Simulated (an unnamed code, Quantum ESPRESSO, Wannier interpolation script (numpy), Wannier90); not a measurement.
# NbRu in the unnamed code and in Quantum ESPRESSO with Wannier90, part 2 of 2

Aim: run one cell of NbRu through two programs and see how far the Hall conductivities agree.

unnamed code, and Quantum ESPRESSO with Wannier90; PBE, plane waves, spinors with spin–orbit coupling; Wannier interpolation.

So far. Step 4 (Sums over the zone): On the meshes from coarse to fine the spin Hall component z:xy at 300 K reads 91, 158 and 128 (hbar/e) S/cm. The last step changes it by about 24 %, so the sum is not converged. Step 5 (The state with spin–orbit coupling, Quantum ESPRESSO): The run, held to time reversal, converged; its Fermi energy lies at 20.17 eV on this program's zero.

**9. Berry-phase sums**

Level of this step: Wannier interpolation of PBE plane-wave DFT on spinors with spin-orbit coupling, PseudoDojo norm-conserving fully relativistic potentials; rigid bands, intrinsic parts (Wannier interpolation script (numpy)).

The same sums are made on Wannier90's model.

A script takes Wannier90's subspace and gauge as they are, with no iterations of its own, and reads the exact spin matrices. Pairs of states closer than 0.02 eV are damped in the spin and orbital sums (the key broadening serves the optics alone). Meshes are rounded to multiples of the Wannier mesh, and the results are averaged over the point group, which imposes its zeros and equalities. The key l_leaves_out drops the listed p shells from the orbital operator. 

berry.in reads:

```
seed = w
model = wannier90
reduce_mesh = true
fermi_energy = 20.16998
temperature = 300
threads = 4
electrons = 13
meshes = 20 20 12  40 40 24  60 60 36
outer_window = 12.98 61.29
frozen_window = 12.98 23.17
l_leaves_out = 2 5  # p shells of the metals
broadening = 0.1
```

Run with:

```console
$ python berry.py berry.in
```

The program printed:

```text
Wannier interpolation of Berry-phase quantities

 bands 74, functions 36, k-points 75 (5 5 3), neighbours 12
 states in the outer window: 68 to 72; frozen: 16 to 24
 subspace: Omega_I = 31.4720 A^2 [...]; least singular value of the projections 4.96e-02; [...]; share on the trial orbitals 0.9708
 total spread 37.4154 A^2
   n      centre (A)                     spread (A^2)
   1    0.0002   -0.8911   -0.0001     1.1701
   2    0.0000   -0.8910   -0.0001     1.1651
   3    0.6989   -0.0001    0.5426     1.1071
   4   -0.6985    0.0001   -0.5432     1.1096
   5    0.6991   -0.0001   -0.5427     1.1093
   6   -0.6995    0.0002    0.5428     1.1040
[...]
sums are averaged over 8 operations of the point group (4 with time reversal)
 Fermi level of the model for 13 electrons at 300 K: 20.1835 eV (+13 meV from the typed one)
 model ready after 6 s

 anomalous Hall conductivity at the Fermi level (S/cm)
   mesh            T = 0: yz          zx          xy    |  T: yz          zx          xy       seconds   points summed
   20   20   12          0.0         0.0         0.0  |         0.0         0.0         0.0       3.1      4800
   40   40   24          0.0         0.0         0.0  |         0.0         0.0         0.0       7.2     11250
   60   60   36          0.0         0.0         0.0  |         0.0         0.0         0.0      22.4     35700
 mesh 20 20 12: spin Hall z:xy x:yz y:zx      84.2     226.9     -59.6; orbital    3150.3    4508.2    2895.6; Nernst   0.000   0.000   0.000
 mesh 40 40 24: spin Hall z:xy x:yz y:zx     140.2     423.2     -56.2; orbital    2983.3    4532.1    2700.8; Nernst   0.000   0.000   0.000
 mesh 60 60 36: spin Hall z:xy x:yz y:zx     117.6     382.4     -24.7; orbital    2963.7    4519.6    2688.0; Nernst   0.000   0.000   0.000
 largest part removed by the averaging on the shifted mesh 20 20 12 (noise of model and mesh): ahc 16, shc 43, ohc 338

 at the Fermi level, T = 300 K: states below 13.000, density of states 2.658 /eV a cell
[...]
plasma energies xx yy zz (eV):    6.638    6.794    7.172
[...]
spin Hall conductivity ((hbar/e) S/cm); rows current, columns field
   x         0.0       -2.9        0.0
           -14.5        0.0      382.4
             0.0     -390.9        0.0
   y       -13.6        0.0       27.5
             0.0        8.0        0.0
           -24.7        0.0       -5.7
   z         0.0      117.6        0.0
          -138.7        0.0        9.9
             0.0      -15.8        0.0
 orbital (atom-centred) Hall conductivity ((hbar/e) S/cm); rows current, columns field
   x         0.0      -24.7        0.0
           -11.7        0.0     4519.6
             0.0    -4668.4        0.0
   y       -10.0        0.0    -1561.9
             0.0       -9.2        0.0
          2688.0        0.0      -17.6
   z         0.0     2963.7        0.0
         -3035.9        0.0        2.5
             0.0      -21.1        0.0
[...]
done after 39 s
```

The job ended after 39 s (4 threads of Arm Neoverse V2, shared host; peak memory 0.46 GiB).

The model follows the run's bands within 1.5 eV of the Fermi energy to 19 meV r.m.s. and 66 meV at worst, inside the 50 and 400 meV that were set as limits.

On the meshes from coarse to fine the spin Hall component z:xy at 300 K reads 84, 140 and 118 (hbar/e) S/cm. The last step changes it by about 19 %, so the sum is not converged.

**10. Side by side**

Potentials: norm-conserving in the unnamed code, norm-conserving in Quantum ESPRESSO (the same PseudoDojo files). Cutoffs 910 and 966 eV, self-consistent meshes 8×8×5 and 10×10×6, smearing 0.05 and 0.05 eV.

```
                                              quantity  unnamed  Quantum ESPRESSO
                spin Hall conductivity ((hbar/e) S/cm)      128               118
miss along the path near the Fermi energy, r.m.s. (eV)  0.02616            0.0187
```

The runs together, line x:yz. Spin Hall conductivity, x:yz against shift of the Fermi energy, zero at the neutral filling; values in (hbar/e) S/cm:

```
shift of the Fermi energy (eV)  unnamed  Quantum ESPRESSO
                         -1.50    -612              -541
                         -1.35    -317              -339
                         -1.20    -268              -274
                         -1.05    -237              -249
                         -0.95    -192              -173
                         -0.80    -125              -146
                         -0.65    -124              -150
                         -0.50   -92.7              -136
                         -0.35    -1.9              -3.3
                         -0.20     111               163
                         -0.05     311               286
                          0.00     397               382
                          0.05     435               435
                          0.20     232               233
                          0.35     154               147
                          0.50     130               136
                          0.65     103                86
                          0.80     220               227
                          0.95     106               112
                          1.05    65.2                87
                          1.20    46.7              56.4
                          1.35    29.3                35
                          1.50    69.9              54.9
```

**11. What came out**

```
spin Hall conductivity, unnamed          : 128 (hbar/e) S/cm
spin Hall conductivity, Quantum ESPRESSO : 118 (hbar/e) S/cm
```

What this shows: The spin Hall conductivities, 128 and 118, differ by 7.8 % of the larger, which lies inside the last mesh step of the sums (30), so no difference between the programs is shown. In doubt for the unnamed code: the spin Hall value (not converged in the mesh). In doubt for Quantum ESPRESSO: the spin Hall value (not converged in the mesh). Over the scan the two curves (x:yz) lie furthest apart at a shift of -1.50 eV (-612 against -541), which is 12 % of the larger curve's peak. Both models are summed by one script on like meshes, so this tests the states and the Wannier functions, not the sum. The spin operators differ too: projected for the unnamed code, exact for Quantum ESPRESSO. postw90, at 0 K, on coarse meshes and at the typed Fermi energy, gives a spin Hall component z:xy of 138 on 20×20×12; sums at 0 K on such meshes scatter, so these are rough checks. The orbital Hall values in the logs, 3885 and 2964, rest on different operators (the key l_leaves_out is set in one alone) and can't be compared. Only the intrinsic part is computed; wherever there are carriers, scattering adds side-jump and skew parts of either sign. The cell comes from a database of computed structures and need not be a phase that has been made.

[Logs and program files are shortened in this print: banners, set-up blocks, solver, clock and traceback lines can be left out without a mark of their own.]

[Logs are printed without paths, hosts, clocks, repeated set-up lines and the standing remarks that a program may print on its own settings, such as how far it seeks lower states.]

[Hosts, paths, dates, database ids (printed as entryN), source tags and the programs' standing remarks are cut or masked in the printed files.]

[Where a cell is said to come from a database of computed structures, the database is the Materials Project.]

[Lattice constants of own cells that a recipe calls measured were typed without a cited source.]

[This study's Quantum ESPRESSO runs used version 7.5.]
